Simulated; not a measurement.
# Preparing NbPO5 (P4/nmm) as a host crystal

Before any defect goes in: NbPO5 (P4/nmm) at rest, and how it screens a charge.

Method: plane-wave PAW DFT, PBEsol; relaxation of the host's cell and atoms, in the first sound run; inputs show where later runs differ.

**1. The structure**

Symmetry: P4/nmm, No. 129, tetragonal system. Conventional cell: a = 6.513 Å, b = 6.513 Å, c = 4.213 Å, α = 90.00°, β = 90.00°, γ = 90.00°. Nearest to Nb lie 5 O at 1.78 to 2.02 Å. P has 4 O at 1.54 Å nearest. Nearest to O lie 1 P at 1.54 Å and 1 Nb at 2.02 Å. Nearest to O lie 1 Nb at 1.78 Å. Farther neighbours and most contacts between anions are not listed.

**2. Host cell relaxation**

Lattice and positions are set free, within the symmetry that the program keeps.

Input file cell/input.yaml:

```yaml
crystal:
  lattice:
    - [6.513189, 0.0, 0.0]
    - [0.0, 6.513189, 0.0]
    - [0.0, 0.0, 4.213442]
  atoms:
    - { symbol: Nb, position: [0.5, 0.0, 0.223491] }
    - { symbol: Nb, position: [0.0, 0.5, 0.776509] }
    - { symbol: P, position: [0.0, 0.0, 0.5] }
    - { symbol: P, position: [0.5, 0.5, 0.5] }
    - { symbol: O, position: [0.0, 0.806536, 0.710233] }
    - { symbol: O, position: [0.0, 0.193464, 0.710233] }
    - { symbol: O, position: [0.0, 0.5, 0.199646] }
    - { symbol: O, position: [0.5, 0.0, 0.800354] }
    - { symbol: O, position: [0.693464, 0.5, 0.710233] }
    - { symbol: O, position: [0.306536, 0.5, 0.710233] }
    - { symbol: O, position: [0.193464, 0.0, 0.289767] }
    - { symbol: O, position: [0.5, 0.306536, 0.289767] }
    - { symbol: O, position: [0.5, 0.693464, 0.289767] }
    - { symbol: O, position: [0.806536, 0.0, 0.289767] }
basis:
  ecutwfc: 420
  xc_grid: 2
hamiltonian:
  xc: pbesol
kpoints:
  mp_grid: { grid: [5, 5, 7] }
scf:
  occupations: { method: fixed }
  max_iter: 100
relax:
  f_tol: 0.005
  max_steps: 60
  cell: {}
output:
  forces: true
  stress: true
checkpoint:
  write: "../cell.run"
  compress: false
  write_wavefunctions: false
  write_every: 100000
```

Launch:

```console
$ dft run input.yaml --threads 2 --pin off --max-ram 3768MiB --backend cpu --events-out ev --progress --plain --runs-dir out
```

Numbers of over 12 decimals in the logs are rounded to 6 here.

What it wrote:

```text
[... repeated set-up lines and file paths are left out, and long positions are rounded to six places ...]
Engine: dft, aarch64-unknown-linux-gnu
Pseudopotentials: kind: paw
Pseudopotential: Nb, paw, valence charge 13, recommended cutoff 420 eV (normal), Nb.paw
Pseudopotential: P, paw, valence charge 5, recommended cutoff 420 eV (normal), P.paw
Pseudopotential: O, paw, valence charge 6, recommended cutoff 420 eV (normal), O.paw
Functional definition: PBEsol
  exchange = pbesol_x
  correlation = pbesol_c
Crystal: 14 atoms, lattice volume = 178.741 Å³
Basis set: ecut = 420 eV, 3451 PW (Γ), exchange–correlation on 90×90×60 points (8 copies of the dense FFT grid, shifted against one another)
Bands: 62, of which v1, the nominal top of the filled ones, is band 48 counted from 1 (47 counted from 0)
Symmetry: 16 space group operations
Space group: P4/nmm (ITA 129), of the structure as read, at distance tolerance 5.6e-5 Å
k-points: 24 of 175
Non-local potential: Nb, projectors of the file, l = 0: 3, l = 1: 2, l = 2: 2, l = 3: 1
Non-local potential: P, projectors of the file, l = 0: 2, l = 1: 2, l = 2: 2
Non-local potential: O, projectors of the file, l = 0: 2, l = 1: 2, l = 2: 1
PAW form: soft (Blöchl's): semilocal exchange-correlation on the pseudo side does not see the compensation charge
PAW frozen core: Nb, regenerated for the run's functional, and the local potential with it (the file was generated under x = pbe(κ = 0.804, μ = 0.219515), c = pbe(β = 0.066725))
PAW frozen core: P, regenerated for the run's functional, and the local potential with it (the file was generated under x = pbe(κ = 0.804, μ = 0.219515), c = pbe(β = 0.066725))
PAW frozen core: O, regenerated for the run's functional, and the local potential with it (the file was generated under x = pbe(κ = 0.804, μ = 0.219515), c = pbe(β = 0.066725))
PAW one-centre angular grid: Nb, 590 points (default); XC on 64 Gauss nodes
PAW one-centre angular grid: P, 110 points (default); XC on 64 Gauss nodes
PAW one-centre angular grid: O, 110 points (default); XC on 64 Gauss nodes
Initial density: superposition of atomic densities (neutral atoms: chi_scale 0, normalization atom), corrected by the library's trained network
Initial wavefunctions: pseudopotential atomic-orbital guess
Functional: x = pbesol(κ = 0.804, μ = 0.123457), c = pbesol(β = 0.046)
SCF iter   1: F=—  HF=-16089.235831 eV  |F-HF|=—  |Δ(HF+E_count)|=         —  Δρ=1.55e-2  dr2=3.76e-1  ethr=1.77e-3  ⟨swp⟩=5.0  Hψ=5738  notcnv=0  defer=251
preconditioner: auto → Resta (q_TF=auto, 2.460 Å⁻¹)  ε∞=4.6  [insulator: Δε(μ)=2.933 eV  Ē_g=13.110 eV  n_scr=46 (ndim 8)  ℏωp=24.8 eV  f_vac=0.092  ε∞_Penn≈4.6]
SCF iter   2: F=—  HF=-16089.167836 eV  |F-HF|=—  |Δ(HF+E_count)|=   6.80e-2  Δρ=6.23e-3  dr2=7.31e-2  ethr=3.91e-4  ⟨swp⟩=2.3  Hψ=2512  notcnv=0  defer=284
SCF iter   3: F=—  HF=-16089.155579 eV  |F-HF|=—  |Δ(HF+E_count)|=   1.23e-2  Δρ=1.64e-3  dr2=4.01e-3  ethr=7.62e-5  ⟨swp⟩=3.0  Hψ=2186  notcnv=0  defer=168
automatic band count: iteration 3 solves 57 bands in place of 62: the levels show a gap, and the empty bands left out lie too high to hold charge; the band table lists the bands solved (type scf.n_extra_bands for more)
SCF iter   4: F=—  HF=-16089.155365 eV  |F-HF|=—  |Δ(HF+E_count)|=   2.14e-4  Δρ=7.60e-4  dr2=8.44e-4  ethr=4.18e-6  ⟨swp⟩=2.8  Hψ=2184  notcnv=0  defer=167
SCF iter   5: F=—  HF=-16089.155446 eV  |F-HF|=—  |Δ(HF+E_count)|=   8.12e-5  Δρ=2.35e-4  dr2=9.12e-5  ethr=8.80e-7  ⟨swp⟩=2.8  Hψ=2606  notcnv=0  defer=167
SCF iter   6: F=—  HF=-16089.155497 eV  |F-HF|=—  |Δ(HF+E_count)|=   5.08e-5  Δρ=4.84e-5  dr2=6.14e-6  ethr=9.50e-8  ⟨swp⟩=2.0  Hψ=2052  notcnv=0  defer=146
SCF iter   7: F=—  HF=-16089.155502 eV  |F-HF|=—  |Δ(HF+E_count)|=   4.80e-6  Δρ=1.90e-5  dr2=7.23e-7  ethr=6.40e-9  ⟨swp⟩=2.1  Hψ=2129  notcnv=0  defer=136
SCF iter   8: F=-16089.155502 eV  HF=-16089.155502 eV  |F-HF|=3.71e-8  |Δ(HF+E_count)|=   3.91e-7  Δρ=3.27e-6  dr2=2.25e-8  ethr=1.04e-10  ⟨swp⟩=5.8  Hψ=5386  notcnv=0
SCF 1 converged in 8 iterations: F = -16089.155502 eV  dr2 = 2.25e-8
  greatest PAW one-centre occupation: 0.998 electrons in one spin orbital (limit 2), on the Nb atom at site 1 (counted from 0), in its partial waves of l = 0
relax step   1: F+E_penalty+E_count = -16089.15550222 eV  Δ(F+E_penalty+E_count) = +0.000e0 eV  max|allowed force component| = 9.678e-1 eV/Å  Δτ_max = 0.0000 Å  P = -6.669 GPa  Ω = 178.741 Å³  (8 SCF iters, dr2 threshold 1.00e-7 eV, accepted)
[... the SCF cycles and remarks between the steps are left out from here to the last step ...]
relax step   2: F+E_penalty+E_count = -16089.37091443 eV  Δ(F+E_penalty+E_count) = -2.154e-1 eV  max|allowed force component| = 4.540e-1 eV/Å  Δτ_max = 0.0620 Å  P = +0.890 GPa  Ω = 168.971 Å³  energy of the carried Pulay correction = +4.382e-2 eV  (7 SCF iters, dr2 threshold 1.40e-6 eV, accepted)
relax step   3: F+E_penalty+E_count = -16089.37214705 eV  Δ(F+E_penalty+E_count) = -1.233e-3 eV  max|allowed force component| = 8.991e-2 eV/Å  Δτ_max = 0.0226 Å  P = -0.213 GPa  Ω = 170.678 Å³  energy of the carried Pulay correction = +3.599e-2 eV  (6 SCF iters, dr2 threshold 1.40e-6 eV, accepted)
relax step   4: F+E_penalty+E_count = -16089.37433407 eV  Δ(F+E_penalty+E_count) = -2.187e-3 eV  max|allowed force component| = 9.018e-2 eV/Å  Δτ_max = 0.0035 Å  P = -0.049 GPa  Ω = 170.400 Å³  energy of the carried Pulay correction = +3.726e-2 eV  (5 SCF iters, dr2 threshold 5.05e-7 eV, accepted)
relax step   5: F+E_penalty+E_count = -16089.37746199 eV  Δ(F+E_penalty+E_count) = -3.128e-3 eV  max|allowed force component| = 3.795e-2 eV/Å  Δτ_max = 0.0058 Å  P = +0.141 GPa  Ω = 169.943 Å³  energy of the carried Pulay correction = +3.935e-2 eV  (6 SCF iters, dr2 threshold 5.08e-7 eV, accepted)
relax step   6: F+E_penalty+E_count = -16089.37762063 eV  Δ(F+E_penalty+E_count) = -1.586e-4 eV  max|allowed force component| = 1.051e-2 eV/Å  Δτ_max = 0.0020 Å  P = +0.068 GPa  Ω = 169.938 Å³  energy of the carried Pulay correction = +3.938e-2 eV  (5 SCF iters, dr2 threshold 9.00e-8 eV, accepted)
relax step   7: F+E_penalty+E_count = -16089.37728826 eV  Δ(F+E_penalty+E_count) = +3.324e-4 eV  max|allowed force component| = 6.207e-3 eV/Å  Δτ_max = 0.0013 Å  P = +0.007 GPa  Ω = 170.015 Å³  energy of the carried Pulay correction = +3.902e-2 eV  (6 SCF iters, dr2 threshold 1.36e-8 eV, accepted)
relax step   8: F+E_penalty+E_count = -16089.37737830 eV  Δ(F+E_penalty+E_count) = -9.003e-5 eV  max|allowed force component| = 9.830e-4 eV/Å  Δτ_max = 0.0005 Å  P = +0.003 GPa  Ω = 169.997 Å³  energy of the carried Pulay correction = +3.911e-2 eV  (5 SCF iters, dr2 threshold 2.41e-9 eV, accepted)
relax step   9: F+E_penalty+E_count = -16089.34817693 eV  Δ(F+E_penalty+E_count) = +2.920e-2 eV  max|allowed force component| = 1.540e-3 eV/Å  Δτ_max = 0.0000 Å  P = -0.330 GPa  Ω = 169.997 Å³  stress off target by 4.14e-1 GPa  SCF on the basis re-selected at this cell (its energy is not comparable with the rows above)  (7 SCF iters)
relax step  10: F+E_penalty+E_count = -16089.34825853 eV  Δ(F+E_penalty+E_count) = -8.159e-5 eV  max|allowed force component| = 6.561e-3 eV/Å  Δτ_max = 0.0004 Å  P = -0.289 GPa  Ω = 169.981 Å³  energy of the carried Pulay correction = +7.286e-5 eV  (3 SCF iters, dr2 threshold 4.30e-7 eV, accepted)
relax step  11: F+E_penalty+E_count = -16089.35295112 eV  Δ(F+E_penalty+E_count) = -4.693e-3 eV  max|allowed force component| = 6.925e-2 eV/Å  Δτ_max = 0.0143 Å  P = +0.126 GPa  Ω = 168.972 Å³  energy of the carried Pulay correction = +4.662e-3 eV  (6 SCF iters, dr2 threshold 4.00e-7 eV, accepted)
relax step  12: F+E_penalty+E_count = -16089.35197722 eV  Δ(F+E_penalty+E_count) = +9.739e-4 eV  max|allowed force component| = 6.073e-3 eV/Å  Δτ_max = 0.0058 Å  P = +0.008 GPa  Ω = 169.332 Å³  energy of the carried Pulay correction = +3.034e-3 eV  (6 SCF iters, dr2 threshold 3.89e-7 eV, accepted)
relax step  13: F+E_penalty+E_count = -16089.35185015 eV  Δ(F+E_penalty+E_count) = +1.271e-4 eV  max|allowed force component| = 2.000e-3 eV/Å  Δτ_max = 0.0007 Å  P = +0.003 GPa  Ω = 169.362 Å³  energy of the carried Pulay correction = +2.901e-3 eV  (6 SCF iters, dr2 threshold 2.30e-9 eV, accepted)
iter 1 solved again at ethr=2.92e-7 eV; its pass at ethr=3.10e-3 eV (dr2=2.80e-4 eV) is discarded
SCF iter   1: F=—  HF=-16089.349147 eV  |F-HF|=—  |Δ(HF+E_count)|=         —  Δρ=3.90e-5  dr2=3.58e-7  ethr=2.92e-7  ⟨swp⟩=3.8  Hψ=9535  notcnv=0  defer=287
SCF iter   2: F=—  HF=-16089.349104 eV  |F-HF|=—  |Δ(HF+E_count)|=   4.33e-5  Δρ=1.87e-5  dr2=8.45e-8  ethr=3.73e-10  ⟨swp⟩=3.1  Hψ=3021  notcnv=0  defer=286
SCF iter   3: F=—  HF=-16089.349104 eV  |F-HF|=—  |Δ(HF+E_count)|=   1.61e-7  Δρ=5.40e-6  dr2=1.13e-8  ethr=8.80e-11  ⟨swp⟩=2.1  Hψ=2034  notcnv=0  defer=286
SCF iter   4: F=—  HF=-16089.349104 eV  |F-HF|=—  |Δ(HF+E_count)|=   1.10e-8  Δρ=9.94e-7  dr2=1.15e-9  ethr=1.18e-11  ⟨swp⟩=2.0  Hψ=2183  notcnv=0  defer=284
SCF iter   5: F=—  HF=-16089.349104 eV  |F-HF|=—  |Δ(HF+E_count)|=  1.82e-11  Δρ=4.01e-7  dr2=1.81e-10  ethr=1.20e-12  ⟨swp⟩=2.1  Hψ=2076  notcnv=0  defer=284
SCF iter   6: F=-16089.349104 eV  HF=-16089.349104 eV  |F-HF|=0.00e0  |Δ(HF+E_count)|=  7.28e-12  Δρ=1.19e-7  dr2=1.10e-11  ethr=1.00e-12  ⟨swp⟩=4.6  Hψ=4505  notcnv=0
SCF 14 converged in 6 iterations: F = -16089.349104 eV  dr2 = 1.10e-11
relax step  14: F+E_penalty+E_count = -16089.34910417 eV  Δ(F+E_penalty+E_count) = +2.746e-3 eV  max|allowed force component| = 2.081e-3 eV/Å  Δτ_max = 0.0000 Å  P = -0.015 GPa  Ω = 169.362 Å³  stress off target by 3.40e-2 GPa  SCF on the basis re-selected at this cell (its energy is not comparable with the rows above)  (6 SCF iters)
basis re-selected at this cell: Δ(F+E_penalty+E_count) = +2.746e-3 eV, ΔP = -0.018 GPa vs the last step (what re-selecting the basis moved, of the pressure what is left beyond the Pulay correction that the steps carried, after the strain that the cell walked [...]
SCF converged after 6 iterations
Free energy (F): -16089.349104 eV
Harris-Foulkes:  -16089.349104 eV  (|F-HF|=0.00e0)
Internal energy: -16089.349104 eV  (E = F + TS)
E sigma→0 (E₀):  -16089.349104 eV
Fermi energy:    5.596615 eV
--- Per-component energies (eV) ---
  E_band       = -607.228641
  E_kinetic    = 2703.615852
  E_local      = -6445.109029  (includes V_loc(G=0)·N_el)
  E_nonlocal   = 777.708319
  E_hartree    = 2214.675112
  E_xc         = -1200.340321
  E_vxc        = -1481.909361  (∫ρ·V_xc dr)
  E_paw        = -8668.043260  (= ΣΔE_a)
  E_vpaw       = -590.909268  (= ΣTr[D̂ρ^β])
  E_aug_tail   = 0.024733  (compensation charges beyond the density's cutoff)
  E_ewald      = -5472.702999
  E_core_change = 0.822489  (= ΣΔE_core)
  E_smearing   = -0.000000  (= −TS)
  E_closure    = -0.000000  (closes the sum)
  Σ components = -16089.349104   (vs F -16089.349104, Δ=0.00e0)
--- Forces (eV/Å), atoms counted from 1 ---
  atom   1  Nb     0.00000000     0.00000000    -0.00208052
  atom   2  Nb     0.00000000     0.00000000     0.00208052
  atom   3  P      0.00000000     0.00000000     0.00000000
  atom   4  P      0.00000000     0.00000000    -0.00000000
  atom   5  O      0.00000000    -0.00012784     0.00046113
  atom   6  O      0.00000000     0.00012784     0.00046113
  atom   7  O      0.00000000     0.00000000    -0.00173880
  atom   8  O      0.00000000     0.00000000     0.00173880
  atom   9  O      0.00012784     0.00000000     0.00046113
  atom  10  O     -0.00012784    -0.00000000     0.00046113
  atom  11  O      0.00012784    -0.00000000    -0.00046113
  atom  12  O     -0.00000000    -0.00012784    -0.00046113
  atom  13  O     -0.00000000     0.00012784    -0.00046113
  atom  14  O     -0.00012784    -0.00000000    -0.00046113
  max |Σ_I F_I| component: 6.07e-18 eV/Å
--- Stress (GPa, compression-positive) ---
       -0.005746       0.000000       0.000000
        0.000000      -0.005746       0.000000
        0.000000       0.000000      -0.034000
  P = ⅓ Tr σ = -0.0152 GPa (-0.152 kbar)
--- Relaxed structure (12 steps of the walk, 12 accepted, 2 SCFs on fresh bases) ---
  F+E_penalty+E_count = -16089.34910417 eV   max|allowed force component| = 2.081e-3 eV/Å   (the final SCF, on the basis selected at the relaxed cell)
  cell:  # Å, volume = 169.3616 Å³
    - [6.448344, 0, 0.0]
    - [0, 6.448344, 0.0]
    - [0.0, 0.0, 4.073039]
  atoms:
    - { symbol: Nb, position: [0.5, 0, 0.221414] }
    - { symbol: Nb, position: [0, 0.5, 0.778586] }
    - { symbol: P, position: [0, 0, 0.5] }
    - { symbol: P, position: [0.5, 0.5, 0.5] }
    - { symbol: O, position: [0, 0.804916, 0.716305] }
    - { symbol: O, position: [0, 0.195084, 0.716305] }
    - { symbol: O, position: [0, 0.5, 0.212899] }
    - { symbol: O, position: [0.5, 0, 0.787101] }
    - { symbol: O, position: [0.695084, 0.5, 0.716305] }
    - { symbol: O, position: [0.304916, 0.5, 0.716305] }
    - { symbol: O, position: [0.195084, 0, 0.283695] }
    - { symbol: O, position: [0.5, 0.304916, 0.283695] }
    - { symbol: O, position: [0.5, 0.695084, 0.283695] }
    - { symbol: O, position: [0.804916, 0, 0.283695] }
```

The job ended after 81 s (2 threads of Arm Neoverse V2, shared host; peak memory 0.57 GiB).

The steps of the relaxation:

```tsv
step	energy less that of the first step (eV)	largest force component (eV/Å)	pressure (GPa)	volume (Å³)
1	0.0000	0.9678	-6.67	178.74
2	-0.2154	0.4540	0.89	168.97
3	-0.2166	0.0899	-0.21	170.68
4	-0.2188	0.0902	-0.05	170.40
5	-0.2220	0.0379	0.14	169.94
6	-0.2221	0.0105	0.07	169.94
7	-0.2218	0.0062	0.01	170.02
8	-0.2219	0.0010	0.00	170.00
9	-0.1927	0.0015	-0.33	170.00
10	-0.1928	0.0066	-0.29	169.98
11	-0.1974	0.0692	0.13	168.97
12	-0.1965	0.0061	0.01	169.33
13	-0.1963	0.0020	0.00	169.36
14*	-0.1936	0.0021	-0.02	169.36
```

Relaxation steps marked * repeat the geometry before them on a plane-wave basis chosen anew for their cell, so energy and pressure can jump there. The log counts 2 steps on a newly chosen plane-wave basis, not all of them marked here; energy and pressure can jump at such steps.

The run keeps the 16 symmetry operations that it works with, so distortions that break them were not tested.

```tsv
conventional cell, symmetrised	before	after	change
a (Å)	6.513	6.448	-1.0 %
b (Å)	6.513	6.448	-1.0 %
c (Å)	4.213	4.073	-3.3 %
volume (Å³/atom)	12.77	12.10	-5.2 %
```

The atoms that moved most (Å, as changes of fractional coordinates times the final cell):

```tsv
atom	dx	dy	dz	length
O7	0.000	0.000	0.054	0.054
O8	0.000	0.000	-0.054	0.054
O11	0.010	0.000	-0.025	0.027
O12	0.000	-0.010	-0.025	0.027
O13	0.000	0.010	-0.025	0.027
O14	-0.010	0.000	-0.025	0.027
O6	0.000	0.010	0.025	0.027
O9	0.010	0.000	0.025	0.027
```

Numbers from this step:

```
pressure : -0.01516 GPa
```

The relaxation ends with a largest force component of 0.0021 eV/Å and a pressure of -0.02 GPa.

[end of part 1 of 2]

[Logs are printed without paths, hosts, clocks, repeated set-up lines and the standing remarks that a program may print on its own settings, such as how far it seeks lower states.]

[Hosts, paths, dates, database ids (printed as entryN), source tags and the programs' standing remarks are cut or masked in the printed files.]

[Runs of the host that timed out are not shown.]

[For some hosts the program warned that the k-mesh of the response run may be too coarse for force constants and the static dielectric constant; such warnings are not always shown.]
